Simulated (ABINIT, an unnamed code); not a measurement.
# Excitons of MgO (P6_3mc): kernels and approximations, part 3 of 3

Aim: the absorption spectrum of MgO (P6_3mc) with electron-hole interaction, and what each part of the kernel does.

ABINIT 10.8.3 and the unnamed code; PBEsol and many-body steps on it, plane waves. Known limits of the many-body steps: not at the basis limit; coarse k mesh; bindings not settled in the k mesh.

So far. Step 8 (Dielectric constant by perturbation theory): The field response gives a mean ε∞ of 3.06, which the model screening below takes as its input. Step 10 (Empty states on the mesh, 6×6×4 mesh, 32 bands): On this mesh the gap is 3.666 eV.

### Step 11. Denser, shifted k mesh (6×6×4)

This step: Bethe-Salpeter equation on PBEsol with a scissors shift, plane waves, norm-conserving pseudopotentials.

Contents of run.abi:

```
acell 3*1.0 Angstrom
rprim 
  3.307786986490 0.000000000027 0.000000000000
  -1.653893493269 2.864627560595 0.000000000000
  0.000000000000 0.000000000000 4.982881670000
ntypat 2
znucl 12 8
natom 4
typat 1 1 2 2
xred 
  0.333333333333 0.666666666667 0.002159740000
  0.666666666667 0.333333333333 0.502159740000
  0.333333333333 0.666666666667 0.402440260000
  0.666666666667 0.333333333333 0.902440260000
pp_dirpath "pseudos"
pseudos "Mg.upf, O.upf"
ecut 38
ngkpt 6 6 4
nshiftk 1
shiftk 0.11 0.21 0.31
kptopt 3
chksymbreak 0
istwfk *1
occopt 1
irdwfk 1
optdriver 99
bs_calctype 1
mbpt_sciss 1.937 eV
bs_loband 11
nband 18
bs_exchange_term 1
bs_coulomb_term 21
bs_coupling 0
bs_algorithm 2
bs_freq_mesh 0 12 0.1 eV
zcut 0.15 eV
ecuteps 3
ecutwfn 19
inclvkb 2
mdf_epsinf 3.06
irdden 1
bs_haydock_niter 300
bs_haydock_tol -0.02 0
indata_prefix "in"
outdata_prefix "out"
tmpdata_prefix "tmp"
```

Started as:

```
OMP_NUM_THREADS=1 mpirun -n 4 abinit run.abi > log
```

Numbers of over 12 decimals in the logs are rounded to 6 here.

Output:

```text
.Version 10.8.3 of ABINIT. v10.8.2 released Aug 2026.

 Symmetries : space group P6_3 m c (#186); Bravais hP (primitive hexag.)
[... echo of the input left out ...]
== DATASET  1 ==================================================================
-   mpi_nproc: 4, omp_nthreads: 1 (-1 if OMP is not activated)

--- !DatasetInfo
iteration_state: {dtset: 1, }
dimensions: {natom: 4, nkpt: 144, mband: 18, nsppol: 1, nspinor: 1, nspden: 1, mpw: 1273, }
cutoff_energies: {ecut:  19.0, pawecutdg:  -1.0, }
[...]
0.1000   2.2102   0.0008   1.9464   0.0004   2.2193   0.0008
   0.2000   2.2110   0.0017   1.9468   0.0007   2.2201   0.0016
[...]
0.8000   2.2283   0.0071   1.9542   0.0030   2.2368   0.0068
   0.9000   2.2333   0.0081   1.9563   0.0034   2.2416   0.0077

== END DATASET(S) ==============================================================
================================================================================

 -outvars: echo values of variables after computation  --------
           etotal      0.0000000000E+00
            nband          18
             nkpt         144
          spgroup         186
 [... the other variables as echoed above ...]

 Calculation completed.
```

Numbers from this step:

| Item | Value |
| --- | --- |
| direct gap of the transition levels | 5.604 eV |
| transitions in the window | 1728 |
| Coulomb term of one mesh cell | 0.7051 eV |

### Step 12. Empty states on the mesh, 6×6×4 mesh, 32 bands

This step: DFT, PBEsol, plane waves, norm-conserving pseudopotentials.

run.abi: that of step 11 with these lines changed.

```diff
@@ -22,23 +22,10 @@
 chksymbreak 0
+iscf -2
+irdden 1
 istwfk *1
-occopt 1
-irdwfk 1
-optdriver 99
-bs_calctype 1
-mbpt_sciss 1.937 eV
-bs_loband 11
-nband 18
-bs_exchange_term 1
-bs_coulomb_term 21
-bs_coupling 0
-bs_algorithm 2
-bs_freq_mesh 0 12 0.1 eV
-zcut 0.15 eV
-ecuteps 3
-ecutwfn 19
-inclvkb 2
-mdf_epsinf 3.06
-irdden 1
-bs_haydock_niter 300
-bs_haydock_tol -0.02 0
+nband 32
+nbdbuf 4
+tolwfr 1e-09
+nstep 60
+prtvol 0
 indata_prefix "in"
```

Output:

```text
.Version 10.8.3 of ABINIT. v10.8.2 released Aug 2026.

 Symmetries : space group P6_3 m c (#186); Bravais hP (primitive hexag.)
[... echo of the input left out ...]
== DATASET  1 ==================================================================
-   mpi_nproc: 4, omp_nthreads: 1 (-1 if OMP is not activated)

--- !DatasetInfo
iteration_state: {dtset: 1, }
dimensions: {natom: 4, nkpt: 144, mband: 32, nsppol: 1, nspinor: 1, nspden: 1, mpw: 3582, }
cutoff_energies: {ecut:  38.0, pawecutdg:  -1.0, }
[...]
0.21456    0.39002    0.46259    0.58410    0.59906    0.67259    0.67693    0.68040
   0.71241    0.71319    0.78517    0.79391    0.80269    0.85406    0.94471    0.94997
 prteigrs : prtvol=0 or 1, do not print more k-points.

== END DATASET(S) ==============================================================
================================================================================

 -outvars: echo values of variables after computation  --------
            nband          32
             nkpt         144
          spgroup         186
 [... the other variables as echoed above ...]

 Calculation completed.
```

This step gave:

- gap: 3.666 eV
- k of the valence top: 0.0183, 0.035, 0.0775
- k of the conduction bottom: 0.0183, 0.035, 0.0775
- least direct gap: 3.666 eV
- k points computed: 144
- lowest point of the top converged band, above the valence top: 19.43 eV

On this mesh the gap is 3.666 eV.

### Step 13. Denser, shifted k mesh (6×6×4)

This step: Bethe-Salpeter equation on PBEsol with a scissors shift, plane waves, norm-conserving pseudopotentials.

run.abi: that of step 12 with these lines changed.

```diff
@@ -22,10 +22,23 @@
 chksymbreak 0
-iscf -2
+istwfk *1
+occopt 1
+irdwfk 1
+optdriver 99
+bs_calctype 1
+mbpt_sciss 1.937 eV
+bs_loband 11
+nband 18
+bs_exchange_term 1
+bs_coulomb_term 21
+bs_coupling 0
+bs_algorithm 2
+bs_freq_mesh 0 12 0.1 eV
+zcut 0.15 eV
+ecuteps 3
+ecutwfn 19
+inclvkb 2
+mdf_epsinf 3.06
 irdden 1
-istwfk *1
-nband 32
-nbdbuf 4
-tolwfr 1e-09
-nstep 60
-prtvol 0
+bs_haydock_niter 300
+bs_haydock_tol -0.02 0
 indata_prefix "in"
```

Output:

```text
.Version 10.8.3 of ABINIT. v10.8.2 released Aug 2026.

 Symmetries : space group P6_3 m c (#186); Bravais hP (primitive hexag.)
[... echo of the input left out ...]
== DATASET  1 ==================================================================
-   mpi_nproc: 4, omp_nthreads: 1 (-1 if OMP is not activated)

--- !DatasetInfo
iteration_state: {dtset: 1, }
dimensions: {natom: 4, nkpt: 144, mband: 18, nsppol: 1, nspinor: 1, nspden: 1, mpw: 1273, }
cutoff_energies: {ecut:  19.0, pawecutdg:  -1.0, }
[...]
0.1000   2.2102   0.0008   1.9464   0.0004   2.2193   0.0008
   0.2000   2.2110   0.0017   1.9468   0.0007   2.2201   0.0016
[...]
0.8000   2.2283   0.0071   1.9542   0.0030   2.2368   0.0068
   0.9000   2.2333   0.0081   1.9563   0.0034   2.2416   0.0077

== END DATASET(S) ==============================================================
================================================================================

 -outvars: echo values of variables after computation  --------
           etotal      0.0000000000E+00
            nband          18
             nkpt         144
          spgroup         186
 [... the other variables as echoed above ...]

 Calculation completed.
```

This step gave:

```
direct gap of the transition levels : 5.604 eV
transitions in the window           : 1728
Coulomb term of one mesh cell       : 0.7051 eV
```

### Step 14. Window without empty bands

run.abi: that of step 13 with these lines changed.

```diff
@@ -17,6 +17,6 @@
 ecut 38
-ngkpt 6 6 4
+ngkpt 3 3 2
 nshiftk 1
-shiftk 0.11 0.21 0.31
-kptopt 3
+shiftk 0 0 0
+kptopt 1
 chksymbreak 0
@@ -28,17 +28,14 @@
 mbpt_sciss 1.937 eV
-bs_loband 11
-nband 18
+bs_loband 12
+nband 16
 bs_exchange_term 1
-bs_coulomb_term 21
+bs_coulomb_term 11
 bs_coupling 0
-bs_algorithm 2
-bs_freq_mesh 0 12 0.1 eV
+bs_algorithm 1
+bs_freq_mesh 0 8 0.05 eV
 zcut 0.15 eV
-ecuteps 3
+ecuteps 4
 ecutwfn 19
 inclvkb 2
-mdf_epsinf 3.06
-irdden 1
-bs_haydock_niter 300
-bs_haydock_tol -0.02 0
+irdscr 1
 indata_prefix "in"
```

Output:

```text
.Version 10.8.3 of ABINIT. v10.8.2 released Aug 2026.

 Symmetries : space group P6_3 m c (#186); Bravais hP (primitive hexag.)
================================================================================
 Values of the parameters that define the memory need of the present run
     intxc =       0    ionmov =       0      iscf =       7    lmnmax =       5
     lnmax =       5     mgfft =      40  mpssoang =       3    mqgrid =    3001
     natom =       4  nloc_mem =       1    nspden =       1   nspinor =       1
    nsppol =       1      nsym =      12    n1xccc =    2501    ntypat =       2
    occopt =       1   xclevel =       2
-    mband =          16        mffmem =           1         mkmem =           2
       mpw =        1278          nfft =       29160          nkpt =           6
================================================================================
  Rough estimation (10% accuracy) of disk space for files :
================================================================================

--------------------------------------------------------------------------------
------------- Echo of variables that govern the present computation ------------
--------------------------------------------------------------------------------
 -outvars: echo values of preprocessed input variables --------
            acell      1.8897261259E+00  1.8897261259E+00  1.8897261259E+00 Bohr

     bs_algorithm           1
     bs_freq_mesh      0.00000000E+00  2.93994577E-01  1.83746611E-03 Hartree
        bs_loband          12
      chksymbreak           0
             ecut      1.90000000E+01 Hartree
          ecuteps      4.00000000E+00 Hartree
          ecutwfn      1.90000000E+01 Hartree
-          fftalg         312
           irdscr           1
[...]
- 12.00000  10.00000  180301                  znucl, zion, pspdat
12 -116133 1 -1 1510                          pspcod,pspxc,lmax,lloc,mmax
     nproj     2     2     0
  pspatm : epsatm=    9.18226799
         --- l  ekb(1:nproj) -->
[...]
pspatm: atomic psp has been read  and splines computed

- O Generated using ONCVPSP code by D. R. Hamann
-  8.00000   6.00000  180301                  znucl, zion, pspdat
12 -116133 2 -1 936                           pspcod,pspxc,lmax,lloc,mmax
     nproj     2     2     1
  pspatm : epsatm=    6.22910120
         --- l  ekb(1:nproj) -->
             0    6.050032    0.820363
             1   -4.739617   -1.153841
             2   -1.335834
 pspatm: atomic psp has been read  and splines computed

   9.86327628E+02                                ecore*ucvol(ha*bohr**3)
--------------------------------------------------------------------------------

 ==== K-mesh for the wavefunctions ====
 Number of points in the irreducible wedge :     6
 Reduced coordinates and weights :

     1)     0.00000000E+00  0.00000000E+00  0.00000000E+00       0.05556
     2)     3.33333333E-01  0.00000000E+00  0.00000000E+00       0.33333
     3)     3.33333333E-01  3.33333333E-01  0.00000000E+00       0.11111
[...]
Together with 12 symmetry operations and time-reversal symmetry
 yields    18 points in the full Brillouin Zone.

 ==== Q-mesh for the screening function ====
 Number of points in the irreducible wedge :     6
 Reduced coordinates and weights :

[...]
5)     3.33333333E-01  0.00000000E+00  5.00000000E-01       0.33333
     6)     3.33333333E-01  3.33333333E-01  5.00000000E-01       0.11111

 Together with 12 symmetry operations and time-reversal symmetry
 yields    18 points in the full Brillouin Zone.

--- !ERROR
message: |
    BSp%nbnds cannot be smaller than homo
    while BSp%nbnds = 16 and Dtset%nelect =    32.00

--- !ERROR
message: |
    BSp%nbnds cannot be smaller than homo
    while BSp%nbnds = 16 and Dtset%nelect =    32.00

--- from the log ---
BSp%nbnds cannot be smaller than homo
    while BSp%nbnds = 16 and Dtset%nelect =    32.00
```

The run stopped with an error.

The program's words: BSp%nbnds cannot be smaller than homo while BSp%nbnds = 16 and Dtset%nelect =    32.00

The fault put into this input: window without empty bands.

### Step 15. The runs together

| run | mesh | transitions | broadening (eV) | direct gap (eV) | lowest state (eV) | binding (eV) | mesh cell's term (eV) | tallest peak (eV) | height |
| --- | --- | --- | --- | --- | --- | --- | --- | --- | --- |
| excitons | 3×3×2 | 216 | 0.15 | 5.302 | 4.022 | 1.280 | 1.367 | 7.10 | 7.83 |
| triplet (no exchange term) | 3×3×2 | 216 | 0.15 | 5.302 | 3.974 | 1.328 | 1.367 | - | - |
| beyond Tamm-Dancoff | 3×3×2 | 216 | 0.15 | 5.302 | 4.020 | 1.282 | 1.367 | 7.05 | 7.81 |
| model screening | 3×3×2 | 216 | 0.15 | 5.302 | - | - | 1.410 | 7.10 | 7.31 |
| denser, shifted k mesh (6×6×4) | 6×6×4 | 1728 | 0.15 | 5.604 | - | - | 0.705 | 5.20 | 3.39 |
| denser, shifted k mesh (6×6×4) | 6×6×4 | 1728 | 0.15 | 5.604 | - | - | 0.705 | 5.20 | 3.39 |

### Step 16. Summary of results

| Quantity | Value |
| --- | --- |
| excitons | lowest state 4.022 eV (not settled in the k mesh) |
| triplet (no exchange term) | lowest state 3.974 eV (not settled in the k mesh) |
| beyond Tamm-Dancoff | lowest state 4.020 eV (not settled in the k mesh) |
| model screening | tallest peak 7.1 eV |
| denser, shifted k mesh (6×6×4) | tallest peak 5.2 eV |
| denser, shifted k mesh (6×6×4) | tallest peak 5.2 eV |

On the 3×3×2 mesh the lowest exciton lies at 4.022 eV, 1.280 eV below the direct gap; one cell of the mesh carries a screened Coulomb term of 1.37 eV by a cubic estimate, rough for this lattice, so this binding is not shown settled. Triplet (no exchange term), against «excitons (3×3×2)»: the lowest state moves by −0.048 eV (keys changed: bs_exchange_term and bs_freq_mesh). Triplets are dark. Beyond Tamm-Dancoff, against «excitons (3×3×2)»: the lowest state stays within 0.01 eV (keys changed: bs_coupling and bs_freq_mesh). Model screening, against «excitons (3×3×2)»: the tallest peak stays (keys changed: bs_coulomb_term, bs_algorithm, irdscr, mdf_epsinf, irdden, bs_haydock_niter and bs_haydock_tol). Denser, shifted k mesh (6×6×4), against «model screening (3×3×2)»: the tallest peak goes from 7.10 eV to 5.20 eV (keys changed: ngkpt, shiftk, kptopt, bs_freq_mesh and ecuteps). Denser, shifted k mesh (6×6×4), against «denser, shifted k mesh (6×6×4)»: the tallest peak stays. For «beyond Tamm-Dancoff» the program prints the energy to 0.01 eV alone, so further digits and smaller shifts mean nothing. A rigid shift treats all transitions alike. In the G0W0 table the openings from the upper filled bands to the empty bands at the same k run from +1.94 to +2.40 eV (median +2.17), where the shift is +1.94 eV, so peaks stand off by such differences. Lines within a few meV of each other can be one level split by numerical noise, or distinct levels. Screening is static and electronic alone, and only transitions inside the band window count. The 3×3×2 mesh is coarse for this cell, which bears on the long-range parts of exchange and screening.

[Paths, hosts, dates, memory and timing lines, banners, echoed tables and standing remarks are left out of the program output.]

[Logs are printed without paths, hosts, clocks, repeated set-up lines and the standing remarks that a program may print on its own settings, such as how far it seeks lower states.]

[Runs of the session that timed out or met a known fault of the program may be left out.]

[Hosts, paths, dates, database ids (printed as entryN), source tags and the programs' standing remarks are cut or masked in the printed files.]

[G0W0 gaps are taken among the corrected bands and points alone; a level outside them can change the order at an edge.]

[Where the unnamed code stands beside ABINIT at settings called matched, ABINIT's density can come from a denser mesh and the files from another edition; pairs whose starting gaps differed by over 0.03 eV were left out, so agreement reads better than it is.]
